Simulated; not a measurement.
# Li2CoCl4: parallel and opposed starts, part 2 of 2

A self-consistent run ends on one state, which hangs on the start. Several orders of Li2CoCl4 are therefore started and their energies compared.

Plane-wave spin-polarised DFT; first run at PBEsol with U = 3.5 eV on Co d; each input names its own settings.

So far. Step 2 (Start 1: ferro +): The run ends ferromagnetic, with moments up to 2.54 μB. Step 3 (Run 2 (antiferro q=(1/2,1/2,1/2) +−)): The run ends antiferromagnetic, with moments up to 2.54 μB, 0.327 meV an atom above the first run in free energy.

## (4) Order 3, typed as antiferro q=(0,1/2,0) +−

Level of this step: PBEsol with U = 3.5 eV on Co d; plane-wave spin-polarised DFT, collinear, default PAW files, self-consistent single point.

The density is converged from the given moments; the state reached depends on that start.

The shells start from the occupation matrices of the lowest run so far, in the hope that the orders share one orbital state.

The cell is doubled to 14 atoms to hold this order.

This run holds the same structure in another cell (a 12.208 → 6.104 Å, b 7.238 → 12.208 Å, c 7.081 → 3.589 Å, α 59.3 → 90.0°, β 30.5 → 90.0°, γ 53.6 → 107.3°).

input.yaml

```yaml
crystal:
  lattice:
    - [3.61922174, -4.91556789, 0.0]
    - [7.23844348, 9.83113578, 0.0]
    - [0.0, 0.0, 3.58948008]
  atoms:
    - { symbol: Li, position: [0.5, 0.0, 0.5] }
    - { symbol: Li, position: [0.5, 0.5, 0.5] }
    - { symbol: Li, position: [0.0, 0.25, 0.5] }
    - { symbol: Li, position: [0.0, 0.75, 0.5] }
    - { symbol: Co, position: [0.0, 0.0, 0.0], spin: 3.0 }
    - { symbol: Co, position: [0.0, 0.5, 0.0], spin: -3.0 }
    - { symbol: Cl, position: [0.77130017, 0.385650085, 0.5] }
    - { symbol: Cl, position: [0.77130017, 0.885650085, 0.5] }
    - { symbol: Cl, position: [0.7664696, 0.1167652, 0.0] }
    - { symbol: Cl, position: [0.7664696, 0.6167652, 0.0] }
    - { symbol: Cl, position: [0.22869983, 0.114349915, 0.5] }
    - { symbol: Cl, position: [0.22869983, 0.614349915, 0.5] }
    - { symbol: Cl, position: [0.2335304, 0.3832348, 0.0] }
    - { symbol: Cl, position: [0.2335304, 0.8832348, 0.0] }
magnetization:
  spin_polarized: true
kpoints:
  mp_grid: { grid: [6, 3, 8] }
hamiltonian:
  xc: pbesol
  hubbard:
    occupation_matrices:
      a2_more:
        matrix:
          - [0.9964, 0.0, 0.0, -0.001, -0.0006]
          - [0.0, 0.9966, -0.0001, 0.0, 0.0]
          - [0.0, -0.0001, 0.9959, 0.0, 0.0]
          - [-0.001, 0.0, 0.0, 0.9951, 0.0003]
          - [-0.0006, 0.0, 0.0, 0.0003, 0.9976]
      a2_less:
        matrix:
          - [0.5042, 0.0, 0.0, -0.2899, 0.2875]
          - [0.0, 0.1915, 0.1464, 0.0, 0.0]
          - [0.0, 0.1464, 0.9634, 0.0, 0.0]
          - [-0.2899, 0.0, 0.0, 0.5041, -0.2536]
          - [0.2875, 0.0, 0.0, -0.2536, 0.2421]
    sites:
      - { site: 4, l: d, u_eff: 3.5, starting_ns: [{ spin: up, occupation_matrix: a2_more }, { spin: down, occupation_matrix: a2_less }] }
      - { site: 5, l: d, u_eff: 3.5, starting_ns: [{ spin: up, occupation_matrix: a2_less }, { spin: down, occupation_matrix: a2_more }] }
    projectors: ortho-atomic
scf:
  occupations: { method: fermi_dirac, width: 0.1 }
  lower_state_search: "off"
checkpoint:
  write: ground.run
  compress: false
  write_wavefunctions: false
  write_every: 100000
```

Command:

```bash
$ dft run input.yaml --threads 4 --pin off --max-ram 8192MiB --backend cpu --events-out ev --progress --plain --runs-dir out
```

Numbers of over 12 decimals in the logs are rounded to 6 here.

The log of the run:

```text
[...]
Crystal: 14 atoms, lattice volume = 255.435 Å³
Basis set: ecut = 420 eV, 4923 PW (Γ)
Bands: 68, of which v1, the nominal top of the filled ones, is band 51 counted from 1 (50 counted from 0)
Symmetry: 4 space group operations
[...]
k-points: 50 of 144
[...]
Starting moments: Σ|m| = 6 μB on 2 of 14 sites
[...]
Free energy (F): -19500.432984 eV
[...]
Internal energy: -19500.432970 eV  (E = F + TS)
E sigma→0 (E₀):  -19500.432977 eV
Entropy (-TS):   -0.000014 eV (-0.001 meV/atom)
Fermi energy:    4.869253 eV
[...]
--- Specified on-site occupations, and those of the state reported ---
  electrons in the specified blocks: 14.7738 specified, 14.7758 found
[...]
Occupation matrices written to <dir>
[key lines of the parts left out:]
SCF converged after 16 iterations
Magnetization: 0.0000 μB (51.0000 up, 51.0000 down)
```

Elapsed: 28 s, on 4 threads of Arm Neoverse V1, shared host; peak memory 1.7 GiB; 1.9 min of CPU time.

Site moment by atom:

```
atom  site moment (μB)
 Li1              0.00
 Li2              0.00
 Li3              0.00
 Li4              0.00
 Co5              2.54
 Co6             -2.54
 Cl7             -0.09
 Cl8              0.09
 Cl9              0.04
Cl10             -0.04
Cl11              0.09
Cl12             -0.09
Cl13             -0.04
Cl14              0.04
```

The run ends antiferromagnetic, with moments up to 2.54 μB, 0.299 meV an atom below the first run in free energy.

## (5) Start 4: antiferro q=(1/2,1/2,0) +−

A self-consistent run from these starting moments shows which magnetic state they lead to.

To compare like with like, the orbital state of the lowest run so far is carried over.

The cell is doubled to 14 atoms to hold this order.

This run holds the same structure in another cell (a 6.104 → 12.208 Å, b 12.208 → 7.238 Å, γ 107.3 → 53.6°).

input.yaml

```yaml
crystal:
  lattice:
    - [7.23844348, -9.83113578, 0.0]
    - [7.23844348, 0.0, 0.0]
    - [0.0, 0.0, 3.58948008]
  atoms:
    - { symbol: Li, position: [0.25, 0.0, 0.5] }
    - { symbol: Li, position: [0.75, 0.0, 0.5] }
    - { symbol: Li, position: [0.75, 0.5, 0.5] }
    - { symbol: Li, position: [0.25, 0.5, 0.5] }
    - { symbol: Co, position: [0.0, 0.0, 0.0], spin: 3.0 }
    - { symbol: Co, position: [0.5, 0.0, 0.0], spin: -3.0 }
    - { symbol: Cl, position: [0.0, 0.77130017, 0.5] }
    - { symbol: Cl, position: [0.5, 0.77130017, 0.5] }
    - { symbol: Cl, position: [0.2664696, 0.2335304, 0.0] }
    - { symbol: Cl, position: [0.7664696, 0.2335304, 0.0] }
    - { symbol: Cl, position: [0.0, 0.22869983, 0.5] }
    - { symbol: Cl, position: [0.5, 0.22869983, 0.5] }
    - { symbol: Cl, position: [0.7335304, 0.7664696, 0.0] }
    - { symbol: Cl, position: [0.2335304, 0.7664696, 0.0] }
magnetization:
  spin_polarized: true
kpoints:
  mp_grid: { grid: [3, 6, 8] }
hamiltonian:
  xc: pbesol
  hubbard:
    occupation_matrices:
      a2_more:
        matrix:
          - [0.9963, 0.0, 0.0, -0.001, -0.0006]
          - [0.0, 0.9966, -0.0001, 0.0, 0.0]
          - [0.0, -0.0001, 0.9959, 0.0, 0.0]
          - [-0.001, 0.0, 0.0, 0.995, 0.0003]
          - [-0.0006, 0.0, 0.0, 0.0003, 0.9976]
      a2_less:
        matrix:
          - [0.5052, 0.0, 0.0, -0.2903, 0.2867]
          - [0.0, 0.1915, 0.1457, 0.0, 0.0]
          - [0.0, 0.1457, 0.9636, 0.0, 0.0]
          - [-0.2903, 0.0, 0.0, 0.5054, -0.2528]
          - [0.2867, 0.0, 0.0, -0.2528, 0.2406]
    sites:
      - { site: 4, l: d, u_eff: 3.5, starting_ns: [{ spin: up, occupation_matrix: a2_more }, { spin: down, occupation_matrix: a2_less }] }
      - { site: 5, l: d, u_eff: 3.5, starting_ns: [{ spin: up, occupation_matrix: a2_less }, { spin: down, occupation_matrix: a2_more }] }
    projectors: ortho-atomic
scf:
  occupations: { method: fermi_dirac, width: 0.1 }
  lower_state_search: "off"
checkpoint:
  write: ground.run
  compress: false
  write_wavefunctions: false
  write_every: 100000
```

The log of the run:

```text
[...]
Crystal: 14 atoms, lattice volume = 255.435 Å³
Basis set: ecut = 420 eV, 4967 PW (Γ)
Bands: 68, of which v1, the nominal top of the filled ones, is band 51 counted from 1 (50 counted from 0)
Symmetry: 4 space group operations
k-points: 50 of 144
[...]
Starting moments: Σ|m| = 6 μB on 2 of 14 sites
[...]
Free energy (F): -19500.435470 eV
[...]
Internal energy: -19500.435457 eV  (E = F + TS)
E sigma→0 (E₀):  -19500.435464 eV
Entropy (-TS):   -0.000012 eV (-0.001 meV/atom)
Fermi energy:    4.852570 eV
[...]
--- Specified on-site occupations, and those of the state reported ---
  electrons in the specified blocks: 14.7754 specified, 14.7768 found
[...]
Occupation matrices written to <dir>
[key lines of the parts left out:]
SCF converged after 18 iterations
Magnetization: 0.0000 μB (51.0000 up, 51.0000 down)
```

Elapsed: 31 s, on 4 threads; peak memory 1.6 GiB; 2 min of CPU time.

The run ends antiferromagnetic, with moments up to 2.54 μB, 0.476 meV an atom below the first run in free energy.

## (6) Run 5 (antiferro q=(0,1/2,0) +−)

The same order again, its shells started from the orbital state of the lowest run.

input.yaml

```yaml
crystal:
  lattice:
    - [3.61922174, -4.91556789, 0.0]
    - [7.23844348, 9.83113578, 0.0]
    - [0.0, 0.0, 3.58948008]
  atoms:
    - { symbol: Li, position: [0.5, 0.0, 0.5] }
    - { symbol: Li, position: [0.5, 0.5, 0.5] }
    - { symbol: Li, position: [0.0, 0.25, 0.5] }
    - { symbol: Li, position: [0.0, 0.75, 0.5] }
    - { symbol: Co, position: [0.0, 0.0, 0.0], spin: 3.0 }
    - { symbol: Co, position: [0.0, 0.5, 0.0], spin: -3.0 }
    - { symbol: Cl, position: [0.77130017, 0.385650085, 0.5] }
    - { symbol: Cl, position: [0.77130017, 0.885650085, 0.5] }
    - { symbol: Cl, position: [0.7664696, 0.1167652, 0.0] }
    - { symbol: Cl, position: [0.7664696, 0.6167652, 0.0] }
    - { symbol: Cl, position: [0.22869983, 0.114349915, 0.5] }
    - { symbol: Cl, position: [0.22869983, 0.614349915, 0.5] }
    - { symbol: Cl, position: [0.2335304, 0.3832348, 0.0] }
    - { symbol: Cl, position: [0.2335304, 0.8832348, 0.0] }
magnetization:
  spin_polarized: true
kpoints:
  mp_grid: { grid: [6, 3, 8] }
hamiltonian:
  xc: pbesol
  hubbard:
    occupation_matrices:
      a2_more:
        matrix:
          - [0.9963, 0.0, 0.0, -0.0011, -0.0006]
          - [0.0, 0.9966, -0.0001, 0.0, 0.0]
          - [0.0, -0.0001, 0.9959, 0.0, 0.0]
          - [-0.0011, 0.0, 0.0, 0.9949, 0.0003]
          - [-0.0006, 0.0, 0.0, 0.0003, 0.9976]
      a2_less:
        matrix:
          - [0.5059, 0.0, 0.0, -0.2901, 0.2865]
          - [0.0, 0.1915, 0.1456, 0.0, 0.0]
          - [0.0, 0.1456, 0.9636, 0.0, 0.0]
          - [-0.2901, 0.0, 0.0, 0.5058, -0.2525]
          - [0.2865, 0.0, 0.0, -0.2525, 0.2401]
    sites:
      - { site: 4, l: d, u_eff: 3.5, starting_ns: [{ spin: up, occupation_matrix: a2_more }, { spin: down, occupation_matrix: a2_less }] }
      - { site: 5, l: d, u_eff: 3.5, starting_ns: [{ spin: up, occupation_matrix: a2_less }, { spin: down, occupation_matrix: a2_more }] }
    projectors: ortho-atomic
scf:
  occupations: { method: fermi_dirac, width: 0.1 }
  lower_state_search: "off"
checkpoint:
  write: ground.run
  compress: false
  write_wavefunctions: false
  write_every: 100000
```

The log of the run:

```text
[...]
Crystal: 14 atoms, lattice volume = 255.435 Å³
Basis set: ecut = 420 eV, 4923 PW (Γ)
Bands: 68, of which v1, the nominal top of the filled ones, is band 51 counted from 1 (50 counted from 0)
Symmetry: 4 space group operations
[...]
k-points: 50 of 144
[...]
Starting moments: Σ|m| = 6 μB on 2 of 14 sites
[...]
Free energy (F): -19500.432983 eV
[...]
Internal energy: -19500.432969 eV  (E = F + TS)
E sigma→0 (E₀):  -19500.432976 eV
Entropy (-TS):   -0.000014 eV (-0.001 meV/atom)
Fermi energy:    4.869335 eV
[...]
--- Specified on-site occupations, and those of the state reported ---
  electrons in the specified blocks: 14.7764 specified, 14.7758 found
[...]
Occupation matrices written to <dir>
[key lines of the parts left out:]
SCF converged after 18 iterations
Magnetization: 0.0000 μB (51.0000 up, 51.0000 down)
```

Run time: 30 s. Hardware: 4 threads; peak memory 1.6 GiB.

The run ends antiferromagnetic, with moments up to 2.54 μB, 0.299 meV an atom below the first run in free energy.

It ends on the same state as the earlier run of this order.

## (7) Run 6 (ferro +)

An open shell under U can end in several orbital states, so this order is run again from the occupation matrices of the lowest run so far.

input.yaml

```yaml
crystal:
  lattice:
    - [3.61922174, -4.91556789, 0.0]
    - [3.61922174, 4.91556789, 0.0]
    - [0.0, 0.0, 3.58948008]
  atoms:
    - { symbol: Li, position: [0.5, 0.0, 0.5] }
    - { symbol: Li, position: [0.0, 0.5, 0.5] }
    - { symbol: Co, position: [0.0, 0.0, 0.0], spin: 3.0 }
    - { symbol: Cl, position: [0.77130017, 0.77130017, 0.5] }
    - { symbol: Cl, position: [0.7664696, 0.2335304, 0.0] }
    - { symbol: Cl, position: [0.22869983, 0.22869983, 0.5] }
    - { symbol: Cl, position: [0.2335304, 0.7664696, 0.0] }
magnetization:
  spin_polarized: true
kpoints:
  mp_grid: { grid: [6, 6, 8] }
hamiltonian:
  xc: pbesol
  hubbard:
    occupation_matrices:
      a2_more:
        matrix:
          - [0.9963, 0.0, 0.0, -0.0011, -0.0006]
          - [0.0, 0.9966, -0.0001, 0.0, 0.0]
          - [0.0, -0.0001, 0.9959, 0.0, 0.0]
          - [-0.0011, 0.0, 0.0, 0.9949, 0.0003]
          - [-0.0006, 0.0, 0.0, 0.0003, 0.9976]
      a2_less:
        matrix:
          - [0.5059, 0.0, 0.0, -0.2901, 0.2865]
          - [0.0, 0.1915, 0.1456, 0.0, 0.0]
          - [0.0, 0.1456, 0.9636, 0.0, 0.0]
          - [-0.2901, 0.0, 0.0, 0.5058, -0.2525]
          - [0.2865, 0.0, 0.0, -0.2525, 0.2401]
    sites:
      - { site: 2, l: d, u_eff: 3.5, starting_ns: [{ spin: up, occupation_matrix: a2_more }, { spin: down, occupation_matrix: a2_less }] }
    projectors: ortho-atomic
scf:
  occupations: { method: fermi_dirac, width: 0.1 }
  lower_state_search: "off"
checkpoint:
  write: ground.run
  compress: false
  write_wavefunctions: false
  write_every: 100000
```

The log of the run:

```text
[...]
Crystal: 7 atoms, lattice volume = 127.718 Å³
Basis set: ecut = 420 eV, 2451 PW (Γ)
Bands: 34, of which v1, the nominal top of the filled ones, is band 26 counted from 1 (25 counted from 0)
Symmetry: 4 space group operations
k-points: 100 of 288
[...]
Starting moments: Σ|m| = 3 μB on 1 of 7 sites
[...]
Free energy (F): -9750.214398 eV
[...]
Internal energy: -9750.214389 eV  (E = F + TS)
E sigma→0 (E₀):  -9750.214394 eV
Entropy (-TS):   -0.000008 eV (-0.001 meV/atom)
Fermi energy:    4.884898 eV
[...]
--- Specified on-site occupations, and those of the state reported ---
  electrons in the specified blocks: 7.3882 specified, 7.3870 found
[...]
Occupation matrices written to <dir>
[key lines of the parts left out:]
SCF converged after 16 iterations
Magnetization: 3.0000 μB (27.0000 up, 24.0000 down)
```

Run time: 26 s. Hardware: 4 threads; peak memory 0.96 GiB; 98 s of CPU time.

The run ends ferromagnetic, with moments up to 2.54 μB.

It ends on the same state as the earlier run of this order.

## (8) Run 7 (antiferro q=(1/2,1/2,1/2) +−)

An open shell under U can end in several orbital states, so this order is run again from the occupation matrices of the lowest run so far.

input.yaml

```yaml
crystal:
  lattice:
    - [7.23844348, -9.83113578, 0.0]
    - [7.23844348, 0.0, 0.0]
    - [3.61922174, -4.91556789, 3.58948008]
  atoms:
    - { symbol: Li, position: [0.0, 0.0, 0.5] }
    - { symbol: Li, position: [0.5, 0.0, 0.5] }
    - { symbol: Li, position: [0.5, 0.5, 0.5] }
    - { symbol: Li, position: [0.0, 0.5, 0.5] }
    - { symbol: Co, position: [0.0, 0.0, 0.0], spin: 3.0 }
    - { symbol: Co, position: [0.5, 0.0, 0.0], spin: -3.0 }
    - { symbol: Cl, position: [0.75, 0.77130017, 0.5] }
    - { symbol: Cl, position: [0.25, 0.77130017, 0.5] }
    - { symbol: Cl, position: [0.2664696, 0.2335304, 0.0] }
    - { symbol: Cl, position: [0.7664696, 0.2335304, 0.0] }
    - { symbol: Cl, position: [0.75, 0.22869983, 0.5] }
    - { symbol: Cl, position: [0.25, 0.22869983, 0.5] }
    - { symbol: Cl, position: [0.7335304, 0.7664696, 0.0] }
    - { symbol: Cl, position: [0.2335304, 0.7664696, 0.0] }
magnetization:
  spin_polarized: true
kpoints:
  mp_grid: { grid: [5, 5, 10] }
hamiltonian:
  xc: pbesol
  hubbard:
    occupation_matrices:
      a2_more:
        matrix:
          - [0.9963, 0.0, 0.0, -0.0011, -0.0006]
          - [0.0, 0.9966, -0.0001, 0.0, 0.0]
          - [0.0, -0.0001, 0.9959, 0.0, 0.0]
          - [-0.0011, 0.0, 0.0, 0.9949, 0.0003]
          - [-0.0006, 0.0, 0.0, 0.0003, 0.9976]
      a2_less:
        matrix:
          - [0.5059, 0.0, 0.0, -0.2901, 0.2865]
          - [0.0, 0.1915, 0.1456, 0.0, 0.0]
          - [0.0, 0.1456, 0.9636, 0.0, 0.0]
          - [-0.2901, 0.0, 0.0, 0.5058, -0.2525]
          - [0.2865, 0.0, 0.0, -0.2525, 0.2401]
    sites:
      - { site: 4, l: d, u_eff: 3.5, starting_ns: [{ spin: up, occupation_matrix: a2_more }, { spin: down, occupation_matrix: a2_less }] }
      - { site: 5, l: d, u_eff: 3.5, starting_ns: [{ spin: up, occupation_matrix: a2_less }, { spin: down, occupation_matrix: a2_more }] }
    projectors: ortho-atomic
scf:
  occupations: { method: fermi_dirac, width: 0.1 }
  lower_state_search: "off"
checkpoint:
  write: ground.run
  compress: false
  write_wavefunctions: false
  write_every: 100000
```

The log of the run:

```text
[...]
Crystal: 14 atoms, lattice volume = 255.435 Å³
Basis set: ecut = 420 eV, 4947 PW (Γ)
Bands: 68, of which v1, the nominal top of the filled ones, is band 51 counted from 1 (50 counted from 0)
Symmetry: 4 space group operations
k-points: 78 of 250
[...]
Starting moments: Σ|m| = 6 μB on 2 of 14 sites
[...]
Free energy (F): -19500.424215 eV
[...]
Internal energy: -19500.424195 eV  (E = F + TS)
E sigma→0 (E₀):  -19500.424205 eV
Entropy (-TS):   -0.000020 eV (-0.001 meV/atom)
Fermi energy:    4.910585 eV
[...]
--- Specified on-site occupations, and those of the state reported ---
  electrons in the specified blocks: 14.7764 specified, 14.7720 found
[...]
Occupation matrices written to <dir>
[key lines of the parts left out:]
SCF converged after 23 iterations
Magnetization: 0.0000 μB (51.0000 up, 51.0000 down)
```

The job ended after 66 s (4 threads; peak memory 2.3 GiB; 4.3 min of CPU time).

The run ends antiferromagnetic, with moments up to 2.54 μB, 0.327 meV an atom above the first run in free energy.

It ends on the same state as the earlier run of this order.

## (9) The states side by side

Lowest of the starts tried; no proof of the ground state. Ranking, by row:

```
                 typed order        final state  order kept  energy over the lowest (meV an atom)  energy (meV a magnetic atom)  largest moment (μB)  net moment (μB a cell)  atoms
  antiferro q=(1/2,1/2,0) +-  antiferromagnetic         yes                                     0                             0                 2.54                       0     14
    antiferro q=(0,1/2,0) +-  antiferromagnetic         yes                                 0.178                         1.243                2.541                       0     14
                     ferro +      ferromagnetic         yes                                 0.476                         3.335                2.542                       3      7
antiferro q=(1/2,1/2,1/2) +-  antiferromagnetic         yes                                 0.804                         5.627                2.541                       0     14
```

## (10) Do the couplings give these energies?

Couplings from a run on the lowest state (constrained moments), the nearest shells, then any above a tenth of the largest J:

```
 pair  distance (Å)  mean J (meV)  range within the shell (meV)
Co–Co          3.59         0.720                             0
Co–Co          6.10       -0.0107                         0.022
Co–Co          7.08        -0.199                         0.010
Co–Co          7.18        -0.258                             0
Co–Co          7.24       -0.0581                             0
Co–Co          8.08      -0.00865                             0
Co–Co          9.42       -7.2e-4                             0
Co–Co          9.83        2.5e-4                             0
```

With E = −Σ J e·e over ordered pairs, summed pair by pair out to 10.77 Å, the orders cost (meV a magnetic atom):

```
                 typed order  self-consistent  from the couplings
  antiferro q=(1/2,1/2,0) +-              0.0                 0.0
    antiferro q=(0,1/2,0) +-              1.2                 1.2
                     ferro +              3.3                 3.3
antiferro q=(1/2,1/2,1/2) +-              5.6                 6.0
```

## (11) Results

```json
{
  "lowest state found": "antiferromagnetic (typed antiferro q=(1/2,1/2,0) +−)",
  "largest site moment in that state": "2.54 μB",
  "net moment a cell in that state": "0 μB",
  "next state": "antiferromagnetic, 1.24 meV a magnetic atom higher"
}
```

In words: Of the runs that finished, the antiferromagnetic state from the start «antiferro q=(1/2,1/2,0) +−» lies lowest, with moments up to 2.54 μB, 1.2 meV a magnetic atom below the next, another antiferromagnetic state. The two lowest states lie so close that the mesh, the functional or spin–orbit coupling could swap them. The moments on Co change by no more than 1 % between the orders, so they keep their size. The couplings rank the orders as the self-consistent runs do; the largest miss is 0.344 meV, on an order at 5.63 meV.

To bear in mind: The k meshes of the cells are not all equivalent, which blurs small differences. Only 4 distinct end states were reached, which is no proof of the ground state: further patterns and wavevectors are not in the ranking. The cell is a computed entry of a database, at its computed volume; whether it is the phase that this substance takes at low temperature was not checked, so the results belong to this structure alone. The program's own search for lower states was off in the run that this rests on.

[Logs and program files are shortened in this print: banners, set-up blocks, solver, clock and traceback lines can be left out without a mark of their own.]

[Logs are printed without paths, hosts, clocks, repeated set-up lines and the standing remarks that a program may print on its own settings, such as how far it seeks lower states.]

[Hosts, paths, dates, database ids (printed as entryN), source tags and the programs' standing remarks are cut or masked in the printed files.]

[Where a cell is said to come from a database of computed structures, the database is the Materials Project.]
